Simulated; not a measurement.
**Charge state −1 of Ga_Al in AlN (F-43m)**

One charge state (−1) of a substitutional impurity in AlN (F-43m), run in a cell of 54 host atoms with 1 Al taken out and 1 Ga put in.

Method: plane-wave PAW DFT, r2SCAN; relaxation and single points of a defect supercell at fixed charge in a uniform background.

### Step 1. Set-up

The cell holds 54 atoms: 26 Al, 27 N and 1 Ga. Its edges and angles: a = 9.269 Å, b = 9.269 Å, c = 9.269 Å, α = 60.0°, β = 60.0°, γ = 60.0°. It derives from AlN (space group F-43m). Nearest the centre at fractional (0.333, 0.667, 0.667): Ga35 at 0.00 Å, N34 at 1.89 Å, N30 at 1.89 Å, N18 at 1.89 Å, N36 at 1.89 Å, Al23 at 3.09 Å, Al31 at 3.09 Å, Al5 at 3.09 Å. The cell carries charge −1.

Coordinates:

```xyz
54
Lattice="0.0000 6.5542 6.5542 6.5542 0.0000 6.5542 6.5542 6.5542 0.0000" Properties=species:S:1:pos:R:3 pbc="T T T"
Al    0.0000    0.0000    0.0000
N     1.0924    1.0924    1.0924
Al    2.1847    2.1847    0.0000
N     3.2771    3.2771    1.0924
Al    4.3695    4.3695    0.0000
N     5.4618    5.4618    1.0924
Al    2.1847    0.0000    2.1847
N     3.2771    1.0924    3.2771
Al    4.3695    2.1847    2.1847
N     5.4618    3.2771    3.2771
Al    6.5542    4.3695    2.1847
N     7.6466    5.4618    3.2771
Al    4.3695    0.0000    4.3695
N     5.4618    1.0924    5.4618
Al    6.5542    2.1847    4.3695
N     7.6466    3.2771    5.4618
Al    8.7389    4.3695    4.3695
N     9.8313    5.4618    5.4618
Al    0.0000    2.1847    2.1847
N     1.0924    3.2771    3.2771
Al    2.1847    4.3695    2.1847
N     3.2771    5.4618    3.2771
Al    4.3695    6.5542    2.1847
N     5.4618    7.6466    3.2771
Al    2.1847    2.1847    4.3695
N     3.2771    3.2771    5.4618
Al    4.3695    4.3695    4.3695
N     5.4618    5.4618    5.4618
Al    6.5542    6.5542    4.3695
N     7.6466    7.6466    5.4618
Al    4.3695    2.1847    6.5542
N     5.4618    3.2771    7.6466
Al    6.5542    4.3695    6.5542
N     7.6466    5.4618    7.6466
Ga    8.7389    6.5542    6.5542
N     9.8313    7.6466    7.6466
Al    0.0000    4.3695    4.3695
N     1.0924    5.4618    5.4618
Al    2.1847    6.5542    4.3695
N     3.2771    7.6466    5.4618
Al    4.3695    8.7389    4.3695
N     5.4618    9.8313    5.4618
Al    2.1847    4.3695    6.5542
N     3.2771    5.4618    7.6466
Al    4.3695    6.5542    6.5542
N     5.4618    7.6466    7.6466
Al    6.5542    8.7389    6.5542
N     7.6466    9.8313    7.6466
Al    4.3695    4.3695    8.7389
N     5.4618    5.4618    9.8313
Al    6.5542    6.5542    8.7389
N     7.6466    7.6466    9.8313
Al    8.7389    8.7389    8.7389
N     9.8313    9.8313    9.8313
```

Known beforehand: the electronic dielectric constant, 4.64, and the static one, 8.51, computed on the host (DFPT, PBEsol, on the r2SCAN cell), and a cell off the functional's own equilibrium shifts the ionic part.

The cell's shortest repeat is 9.3 Å.

The run is spin-polarised, with the moment locked to 1 μB.

### Step 2. Geometry, r2SCAN

Each atom starts 0.05 Å or so off its site in a random direction: a symmetric start keeps its symmetry, and would miss off-centre moves and Jahn–Teller distortions. Forces are taken at one point at (¼, ¼, ¼). The cell holds 1 electron more than the neutral one, with a uniform background that keeps it neutral on the whole. The electron count is odd, so at least one spin is unpaired; this run locks the moment at 1 μB.

Input file qm1_M1.relax/input.yaml:

```yaml
crystal:
  lattice:
    - [0.0, 6.55418986, 6.55418986]
    - [6.55418986, 0.0, 6.55418986]
    - [6.55418986, 6.55418986, 0.0]
  atoms:
    - { symbol: Al, position: [0.0, 0.0, 0.0] }
    - { symbol: "N", position: [0.08333333, 0.08333333, 0.08333333] }
    - { symbol: Al, position: [0.0, 0.0, 0.33333333] }
    - { symbol: "N", position: [0.08333333, 0.08333333, 0.41666667] }
    - { symbol: Al, position: [0.0, 0.0, 0.66666667] }
    - { symbol: "N", position: [0.08333333, 0.08333333, 0.75] }
    - { symbol: Al, position: [0.0, 0.33333333, 0.0] }
    - { symbol: "N", position: [0.08333333, 0.41666667, 0.08333333] }
    - { symbol: Al, position: [0.0, 0.33333333, 0.33333333] }
    - { symbol: "N", position: [0.08333333, 0.41666667, 0.41666667] }
    - { symbol: Al, position: [0.0, 0.33333333, 0.66666667] }
    - { symbol: "N", position: [0.08333333, 0.41666667, 0.75] }
    - { symbol: Al, position: [0.0, 0.66666667, 0.0] }
    - { symbol: "N", position: [0.08333333, 0.75, 0.08333333] }
    - { symbol: Al, position: [0.0, 0.66666667, 0.33333333] }
    - { symbol: "N", position: [0.08333333, 0.75, 0.41666667] }
    - { symbol: Al, position: [0.0, 0.66666667, 0.66666667] }
    - { symbol: "N", position: [0.08333333, 0.75, 0.75] }
    - { symbol: Al, position: [0.33333333, 0.0, 0.0] }
    - { symbol: "N", position: [0.41666667, 0.08333333, 0.08333333] }
    - { symbol: Al, position: [0.33333333, 0.0, 0.33333333] }
    - { symbol: "N", position: [0.41666667, 0.08333333, 0.41666667] }
    - { symbol: Al, position: [0.33333333, 0.0, 0.66666667] }
    - { symbol: "N", position: [0.41666667, 0.08333333, 0.75] }
    - { symbol: Al, position: [0.33333333, 0.33333333, 0.0] }
    - { symbol: "N", position: [0.41666667, 0.41666667, 0.08333333] }
    - { symbol: Al, position: [0.33333333, 0.33333333, 0.33333333] }
    - { symbol: "N", position: [0.41666667, 0.41666667, 0.41666667] }
    - { symbol: Al, position: [0.33333333, 0.33333333, 0.66666667] }
    - { symbol: "N", position: [0.41666667, 0.41666667, 0.75] }
    - { symbol: Al, position: [0.33333333, 0.66666667, 0.0] }
    - { symbol: "N", position: [0.41666667, 0.75, 0.08333333] }
    - { symbol: Al, position: [0.33333333, 0.66666667, 0.33333333] }
    - { symbol: "N", position: [0.41666667, 0.75, 0.41666667] }
    - { symbol: Ga, position: [0.33333333, 0.66666667, 0.66666667] }
    - { symbol: "N", position: [0.41666667, 0.75, 0.75] }
    - { symbol: Al, position: [0.66666667, 0.0, 0.0] }
    - { symbol: "N", position: [0.75, 0.08333333, 0.08333333] }
    - { symbol: Al, position: [0.66666667, 0.0, 0.33333333] }
    - { symbol: "N", position: [0.75, 0.08333333, 0.41666667] }
    - { symbol: Al, position: [0.66666667, 0.0, 0.66666667] }
    - { symbol: "N", position: [0.75, 0.08333333, 0.75] }
    - { symbol: Al, position: [0.66666667, 0.33333333, 0.0] }
    - { symbol: "N", position: [0.75, 0.41666667, 0.08333333] }
    - { symbol: Al, position: [0.66666667, 0.33333333, 0.33333333] }
    - { symbol: "N", position: [0.75, 0.41666667, 0.41666667] }
    - { symbol: Al, position: [0.66666667, 0.33333333, 0.66666667] }
    - { symbol: "N", position: [0.75, 0.41666667, 0.75] }
    - { symbol: Al, position: [0.66666667, 0.66666667, 0.0] }
    - { symbol: "N", position: [0.75, 0.75, 0.08333333] }
    - { symbol: Al, position: [0.66666667, 0.66666667, 0.33333333] }
    - { symbol: "N", position: [0.75, 0.75, 0.41666667] }
    - { symbol: Al, position: [0.66666667, 0.66666667, 0.66666667] }
    - { symbol: "N", position: [0.75, 0.75, 0.75] }
  host:
    repeats: [3, 3, 3]
    atoms:
      - { symbol: Al, position: [0.0, 0.0, 0.0] }
      - { symbol: "N", position: [0.25, 0.25, 0.25] }
total_charge: -1
basis:
  ecutwfc: 500
  xc_grid: 2
hamiltonian:
  xc: r2scan
  pseudopotentials: { kind: paw, paw: { folder: soft_1 } }
kpoints:
  mp_grid: { grid: [1, 1, 1], shift: [0.25, 0.25, 0.25] }
magnetization:
  spin_polarized: true
  initial_magnetization: 1
  spin_locking: { lock_magnetization: hard }
scf:
  occupations: { method: fixed }
  max_iter: 60
output:
  forces: true
  charged_corrections:
    epsilon: 4.64
    static_epsilon: 8.51
    defect_position: [0.333333, 0.666667, 0.666667]
relax:
  f_tol: 0.02
  max_steps: 80
  random_displacement: { amplitude: 0.05, seed: 1939 }
checkpoint:
  write: "../qm1_M1.relax.run"
  compress: false
  write_wavefunctions: true
  write_every: 100000
```

On the command line:

```
> dft run input.yaml --threads 4 --pin off --max-ram 7536MiB --backend cpu --events-out ev --progress --plain --runs-dir out
```

Numbers of over 12 decimals in the logs are rounded to 6 here.

The program printed:

```text
[... repeated set-up lines and file paths are left out, and long positions are rounded to six places ...]
Warning: This run holds its total moment fixed (magnetization.spin_locking.lock_magnetization: hard) and mixes its density by anderson or broyden (scf.mixing.algorithm, typed or taken by auto). [...]
Engine: dft, aarch64-unknown-linux-gnu
Pseudopotentials: kind: paw
Pseudopotential: Al, paw, valence charge 3, recommended cutoff 500 eV (meta_gga), soft_1/Al.paw
Pseudopotential: N, paw, valence charge 5, recommended cutoff 500 eV (meta_gga), soft_1/N.paw
Pseudopotential: Ga, paw, valence charge 13, recommended cutoff 500 eV (meta_gga), soft_1/Ga.paw
Functional definition: r2SCAN
  parameter k0 = 0.174
  parameter k1 = 0.065
  parameter a1 = 4.9479
  exchange = r2scan_x(k0 = k0, k1 = k1, a1 = a1)
  correlation = r2scan_c
Crystal: 54 atoms, lattice volume = 563.102 Å³
Basis set: ecut = 500 eV, 14331 PW (Γ), exchange–correlation on 144×144×144 points (8 copies of the dense FFT grid, shifted against one another)
Bands: 168, of which v1, the nominal top of the filled ones, is band 114 counted from 1 (113 counted from 0)
Symmetry: 1 space group operations
k-points: 1
Non-local potential: Al, projectors of the file, l = 0: 2, l = 1: 2, l = 2: 1
Non-local potential: N, projectors of the file, l = 0: 2, l = 1: 2, l = 2: 1
Non-local potential: Ga, projectors of the file, l = 0: 2, l = 1: 2, l = 2: 3, l = 3: 1
PAW form: soft (Blöchl's): semilocal exchange-correlation on the pseudo side does not see the compensation charge
PAW frozen core: Al, regenerated for the run's functional (the file was generated under x = pbe(κ = 0.804, μ = 0.219515), c = pbe(β = 0.066725))
PAW frozen core: N, regenerated for the run's functional (the file was generated under x = pbe(κ = 0.804, μ = 0.219515), c = pbe(β = 0.066725))
PAW frozen core: Ga, regenerated for the run's functional (the file was generated under x = pbe(κ = 0.804, μ = 0.219515), c = pbe(β = 0.066725))
PAW one-centre angular grid: Al, 302 points (default); XC on 160 Gauss nodes
PAW one-centre angular grid: N, 302 points (default); XC on 160 Gauss nodes
PAW one-centre angular grid: Ga, 590 points (default); XC on 160 Gauss nodes
Initial density: superposition of atomic densities (chi_scale 0.1, normalization cell, long waves kept (reshape's long-wave potential 0.21 eV rms))
Starting moments: Σ|m| = 1 μB on 54 of 54 sites
Initial wavefunctions: pseudopotential atomic-orbital guess
Functional: x = r2scan, c = r2scan; τ floored in thin density (d = 2e-4 eV/Å³)
SCF iter   1: F=—  HF=-28325.990407 eV  |F-HF|=—  |Δ(HF+E_count)|=         —  Δρ=6.62e-2 (↑6.58e-2 ↓6.62e-2)  dr2=1.19e2  dr2_τ=3.57e0  dr2_m=5.71e-3  M=1.000 μB ∫|m|=1.005 μB  β_m=1.20  ethr=3.10e-3  ⟨swp⟩=5.0  Hψ=1086  notcnv=0  defer=102
preconditioner: auto → Resta (q_TF=auto, 2.345 Å⁻¹)  ε∞=3.3  [insulator: Δε(μ)=0.742 eV  Ē_g=15.662 eV  n_scr=112 (ndim 8)  ℏωp=23.6 eV  f_vac=0.000  ε∞_Penn≈3.3]
spin=Collinear: Resta preconditioning applied to the charge; magnetization (m = ρ↑ − ρ↓) channel mixes plain (no charge-response kernel on spin).
SCF iter   2: F=—  HF=-28303.052798 eV  |F-HF|=—  |Δ(HF+E_count)|=    2.29e1  Δρ=3.50e-2 (↑3.50e-2 ↓3.49e-2)  dr2=3.31e1  dr2_τ=2.59e-1  dr2_m=1.00e-3  M=1.000 μB ∫|m|=1.064 μB  β_m=1.20  ethr=3.10e-3  ⟨swp⟩=3.0  Hψ=598  notcnv=0  defer=102  κ⁻¹=1.0e0(r=1)
SCF iter   3: F=—  HF=-28299.520696 eV  |F-HF|=—  |Δ(HF+E_count)|=    3.53e0  Δρ=1.82e-2 (↑1.82e-2 ↓1.76e-2)  dr2=4.21e0  dr2_τ=4.69e-2  dr2_m=6.69e-3  M=1.000 μB ∫|m|=1.084 μB  β_m=1.20  ethr=3.10e-3  ⟨swp⟩=3.0  Hψ=483  notcnv=0  defer=102  κ⁻¹=6.2e-2(r=2)
SCF iter   4: F=—  HF=-28299.996551 eV  |F-HF|=—  |Δ(HF+E_count)|=   4.76e-1  Δρ=1.18e-2 (↑1.18e-2 ↓1.18e-2)  dr2=1.60e0  dr2_τ=2.25e-2  dr2_m=5.72e-4  M=1.000 μB ∫|m|=1.167 μB  β_m=1.20  ethr=1.86e-3  ⟨swp⟩=2.0  Hψ=360  notcnv=0  defer=102  κ⁻¹=6.7e-3(r=3)
SCF iter   5: F=—  HF=-28300.133748 eV  |F-HF|=—  |Δ(HF+E_count)|=   1.37e-1  Δρ=1.76e-3 (↑1.58e-3 ↓1.76e-3)  dr2=5.12e-2  dr2_τ=8.63e-4  dr2_m=1.82e-3  M=1.000 μB ∫|m|=1.230 μB  β_m=1.20  ethr=7.06e-4  ⟨swp⟩=3.0  Hψ=420  notcnv=0  defer=102  κ⁻¹=2.3e-4(r=4)
SCF iter   6: F=—  HF=-28300.146937 eV  |F-HF|=—  |Δ(HF+E_count)|=   1.32e-2  Δρ=1.04e-3 (↑1.04e-3 ↓9.93e-4)  dr2=2.60e-2  dr2_τ=1.54e-4  dr2_m=8.83e-5  M=1.000 μB ∫|m|=1.162 μB  β_m=1.20  ethr=2.26e-5  ⟨swp⟩=3.0  Hψ=443  notcnv=0  defer=105  κ⁻¹=9.1e-5(r=5)
SCF iter   7: F=—  HF=-28300.149735 eV  |F-HF|=—  |Δ(HF+E_count)|=   2.80e-3  Δρ=5.51e-4 (↑5.20e-4 ↓5.51e-4)  dr2=6.93e-3  dr2_τ=4.69e-5  dr2_m=6.14e-5  M=1.000 μB ∫|m|=1.161 μB  β_m=1.20  ethr=1.15e-5  ⟨swp⟩=2.5  Hψ=409  notcnv=0  defer=105  κ⁻¹=4.6e-5(r=6)
SCF iter   8: F=—  HF=-28300.151130 eV  |F-HF|=—  |Δ(HF+E_count)|=   1.39e-3  Δρ=2.07e-4 (↑2.07e-4 ↓1.94e-4)  dr2=1.06e-3  dr2_τ=6.15e-6  dr2_m=6.54e-5  M=1.000 μB ∫|m|=1.165 μB  β_m=1.20  ethr=3.05e-6  ⟨swp⟩=2.0  Hψ=503  notcnv=0  defer=105  κ⁻¹=1.4e-5(r=7)
SCF iter   9: F=—  HF=-28300.151467 eV  |F-HF|=—  |Δ(HF+E_count)|=   3.37e-4  Δρ=1.70e-4 (↑1.70e-4 ↓1.37e-4)  dr2=8.15e-4  dr2_τ=2.69e-6  dr2_m=1.72e-5  M=1.000 μB ∫|m|=1.163 μB  β_m=1.20  ethr=4.68e-7  ⟨swp⟩=2.0  Hψ=407  notcnv=0  defer=105  κ⁻¹=1.6e-6(r=8)
[...]
relax step   6: F+E_penalty+E_count = -28301.64497759 eV  Δ(F+E_penalty+E_count) = -2.415e-3 eV  max|allowed force component| = 2.240e-2 eV/Å  Δτ_max = 0.0030 Å  (7 SCF iters, dr2 threshold 7.81e-7 eV, accepted)
[...]
relax step   7: F+E_penalty+E_count = -28301.64514838 eV  Δ(F+E_penalty+E_count) = -1.708e-4 eV  max|allowed force component| = 5.288e-3 eV/Å  Δτ_max = 0.0019 Å  (6 SCF iters, accepted)
NSCF: frozen V_eff on 1 k-points
the band table was solved once a step of the walk had ended and its energy, with any forces and stress, was formed, with the checks that follow a solve (1940 applications of the Hamiltonian). They found nothing against the state; [...]
iter 1 solved again at ethr=2.80e-11 eV; its pass at ethr=3.10e-3 eV (dr2=6.36e-8 eV) is discarded
SCF iter   1: F=—  HF=-28301.645148 eV  |F-HF|=—  |Δ(HF+E_count)|=         —  Δρ=1.72e-6 (↑1.71e-6 ↓1.72e-6)  dr2=6.35e-8  dr2_τ=4.05e-10  dr2_m=2.12e-10  M=1.000 μB ∫|m|=1.106 μB  β_m=1.20  ethr=2.80e-11  ⟨swp⟩=1.0  Hψ=940  notcnv=0
SCF iter   2: F=-28301.645148 eV  HF=-28301.645148 eV  |F-HF|=1.62e-9  |Δ(HF+E_count)|=   3.06e-9  Δρ=1.25e-6 (↑1.25e-6 ↓1.25e-6)  dr2=3.43e-8  dr2_τ=1.95e-10  dr2_m=8.11e-12  M=1.000 μB ∫|m|=1.106 μB  ethr=2.80e-11  ⟨swp⟩=2.0  Hψ=571  notcnv=0
SCF 8 converged in 2 iterations: F = -28301.645148 eV  dr2 = 3.43e-8
NSCF: frozen V_eff on 1 k-points
the band table was solved once a step of the walk had ended and its energy, with any forces and stress, was formed, with the checks that follow a solve (1321 applications of the Hamiltonian). They found nothing against the state; [...]
SCF converged after 2 iterations
Stability not checked: this state was not tested for a lower state beside it, because the mixer in use, unlike msr1, does not test its closes by its own steps (another_mixer; see scf.mixing.algorithm and scf.lower_state_search)
Magnetization: 1.0000 μB (114.0000 up, 113.0000 down)
Absolute magnetization: 1.1068 μB (∫|ρ↑−ρ↓|, with the PAW one-centre terms)
Spin contamination: 0.0042 ħ² per cell (⟨S²⟩ above its minimum at these occupations)
Per-site moments (μB) at R_I (Å): [(0.0023253, 0.768357), (-0.000845707, 0.780390), (0.002113, 0.768532), [... 51 left out ...]
Free energy (F): -28301.645148 eV
Harris-Foulkes:  -28301.645148 eV  (|F-HF|=1.62e-9)
Internal energy: -28301.645148 eV  (E = F + TS)
E sigma→0 (E₀):  -28301.645148 eV
Fermi energy:    11.029479 (↑ 11.029479, ↓ 6.854971) eV
--- Per-component energies (eV) ---
  E_band       = 285.908311
  E_kinetic    = 4370.904096
  E_local      = -7714.587670  (includes V_loc(G=0)·N_el)
  E_nonlocal   = 1081.981797
  E_hartree    = 3345.814625
  E_xc         = -2630.704915
  E_vxc        = -3220.452527  (∫ρ·V_xc dr)
  E_paw        = -17873.821522  (= ΣΔE_a)
  E_vpaw       = -1095.387325  (= ΣTr[D̂ρ^β])
  E_aug_tail   = -0.000162  (compensation charges beyond the density's cutoff)
  E_vtau       = 171.820747  (kinetic-family band-sum trace: ∫τ·v_τ [+ j·A + Jᵃ·Aᵃ] dr)
  E_ewald      = -8878.217269
  E_core_change = -3.014126  (= ΣΔE_core)
  E_smearing   = -0.000000  (= −TS)
  E_closure    = -0.000000  (closes the sum)
  E_deformation_potential = -17.291832  (in the stress; not in F)
  Σ components = -28301.645148   (vs F -28301.645148, Δ=0.00e0)
--- Forces (eV/Å), atoms counted from 1 ---
  atom   1  Al     0.00521022    -0.00201968     0.00123486
  atom   2  N      0.00137205    -0.00022636    -0.00041551
  [... 2 atoms left out ...]
  atom   5  Al     0.00401070    -0.00194146     0.00097041
  [... 7 atoms left out ...]
  atom  13  Al     0.00284086     0.00067744    -0.00366578
  [... 4 atoms left out ...]
  atom  18  N     -0.00024066     0.00105258    -0.00100237
  [... 4 atoms left out ...]
  atom  23  Al     0.00300343    -0.00058856     0.00162750
  [... 6 atoms left out ...]
  atom  30  N      0.00035482     0.00028907    -0.00402575
  atom  31  Al     0.00216979     0.00533520     0.00088272
  [... 2 atoms left out ...]
  atom  34  N     -0.00185305    -0.00120835    -0.00146938
  atom  35  Ga     0.00167277     0.00017666     0.00256714
  atom  36  N      0.00010046    -0.00163242    -0.00327333
  [... 16 atoms left out ...]
  atom  53  Al    -0.00241652     0.00475767    -0.00034907
  [... 1 atom left out ...]
  max |Σ_I F_I| component: 1.34e-2 eV/Å
--- Charged-cell corrections in eV (Makov–Payne, q = -1.000 e, ε = 8.510) ---
  F (periodic)     = -28301.645148  (uncorrected; the corrections below are reported, never added to it)
  E_corr1          = +0.295917  (monopole, q²α_M/2εL)
  F Makov-Payne    = -28301.349232  (F + E_corr1; no measured alignment; for a localised charge, not one spread in a band: unchecked)
  no potential alignment in this run, which stands beside a crystal: run the host's input off dft write-host-input, and read the two finished runs by dft place-levels (neither reads a slab, a wire or a sheet, whose cell leaves a vacuum)
--- Band table (eV) ---
  k-point 0 ↑: bands = ["-8.8672", "-8.1431", "-7.8148", "-7.8119", [... 160 left out ...] "17.9945", "18.6750", "18.8260", "18.8305"]
  k-point 0 ↓: bands = ["-8.8471", "-8.1254", "-7.8033", "-7.8027", [... 160 left out ...] "18.0188", "18.7240", "18.8848", "18.8929"]
--- Relaxed structure (7 steps of the walk, 7 accepted, 0 SCFs on fresh bases) ---
  F+E_penalty+E_count = -28301.64514838 eV   max|allowed force component| = 5.288e-3 eV/Å
  atoms:
    - { symbol: Al, position: [0.000436, -0.001574, -0.000175] }
    - { symbol: N, position: [0.083330, 0.082857, 0.084264] }
    [... 2 atoms left out ...]
    - { symbol: Al, position: [-0.001065, 0.000472, 0.667132] }
    [... 7 atoms left out ...]
    - { symbol: Al, position: [-0.001064, 0.665744, 0.001875] }
    [... 4 atoms left out ...]
    - { symbol: N, position: [0.076955, 0.751472, 0.752871] }
    [... 4 atoms left out ...]
    - { symbol: Al, position: [0.332399, -0.000457, 0.667822] }
    [... 6 atoms left out ...]
    - { symbol: N, position: [0.419108, 0.409431, 0.753106] }
    - { symbol: Al, position: [0.332385, 0.666396, 0.000967] }
    [... 2 atoms left out ...]
    - { symbol: N, position: [0.419107, 0.751696, 0.410848] }
    - { symbol: Ga, position: [0.334065, 0.665891, 0.667326] }
    - { symbol: N, position: [0.419527, 0.751734, 0.753145] }
    [... 16 atoms left out ...]
    - { symbol: Al, position: [0.668333, 0.665478, 0.666851] }
    [... 1 atom left out ...]
```

The job ended after 1.9 min (4 threads of Arm Neoverse V2, shared host; peak memory 1.9 GiB; 7.4 min of CPU time).

Step by step:

| step | energy less that of the first step (eV) | largest force component (eV/Å) |
| --- | --- | --- |
| 1 | 0.0000 | 1.7072 |
| 2 | -0.9783 | 1.0757 |
| 3 | -1.4386 | 0.3125 |
| 4 | -1.4754 | 0.2213 |
| 5 | -1.4910 | 0.0786 |
| 6 | -1.4934 | 0.0224 |
| 7 | -1.4936 | 0.0053 |

The atoms that moved most (Å, from the sites as typed, ahead of the random displacement, the mean shift of all atoms taken out):

| atom | dx | dy | dz | length |
| --- | --- | --- | --- | --- |
| Al45 | -0.056 | -0.057 | -0.057 | 0.098 |
| Al27 | -0.056 | 0.053 | 0.053 | 0.094 |
| Al43 | 0.053 | 0.053 | -0.056 | 0.093 |
| Al39 | 0.053 | -0.055 | 0.052 | 0.093 |
| N36 | 0.030 | 0.034 | 0.034 | 0.056 |
| N28 | 0.053 | -0.002 | -0.002 | 0.053 |
| N44 | -0.001 | -0.002 | 0.053 | 0.053 |
| N40 | -0.001 | 0.053 | -0.002 | 0.053 |

The largest force component ends at 0.0053 eV/Å, within the tolerance of 0.02 eV/Å. The energy fell by 1.49 eV, counted from the randomly displaced start.

Neighbours of Ga35 at the end:

| atom | distance (Å) |
| --- | --- |
| N30 | 1.941 |
| N34 | 1.941 |
| N18 | 1.946 |
| N36 | 1.946 |
| Al31 | 3.087 |
| Al23 | 3.087 |
| Al25 | 3.089 |
| Al21 | 3.089 |
| Al29 | 3.090 |
| Al33 | 3.090 |
| Al47 | 3.093 |
| Al51 | 3.093 |
| Al53 | 3.094 |
| Al13 | 3.104 |
| Al5 | 3.104 |
| Al17 | 3.107 |

(Continued in part 2 of 2.)

[Logs are printed without paths, hosts, clocks, repeated set-up lines and the standing remarks that a program may print on its own settings, such as how far it seeks lower states.]

[Hosts, paths, dates, database ids (printed as entryN), source tags and the programs' standing remarks are cut or masked in the printed files.]

[A defect's name tells the site on which it was built; relaxed atoms can leave that site.]

[For some hosts the program warned that the k-mesh of the response run may be too coarse for force constants and the static dielectric constant; such warnings are not shown here.]
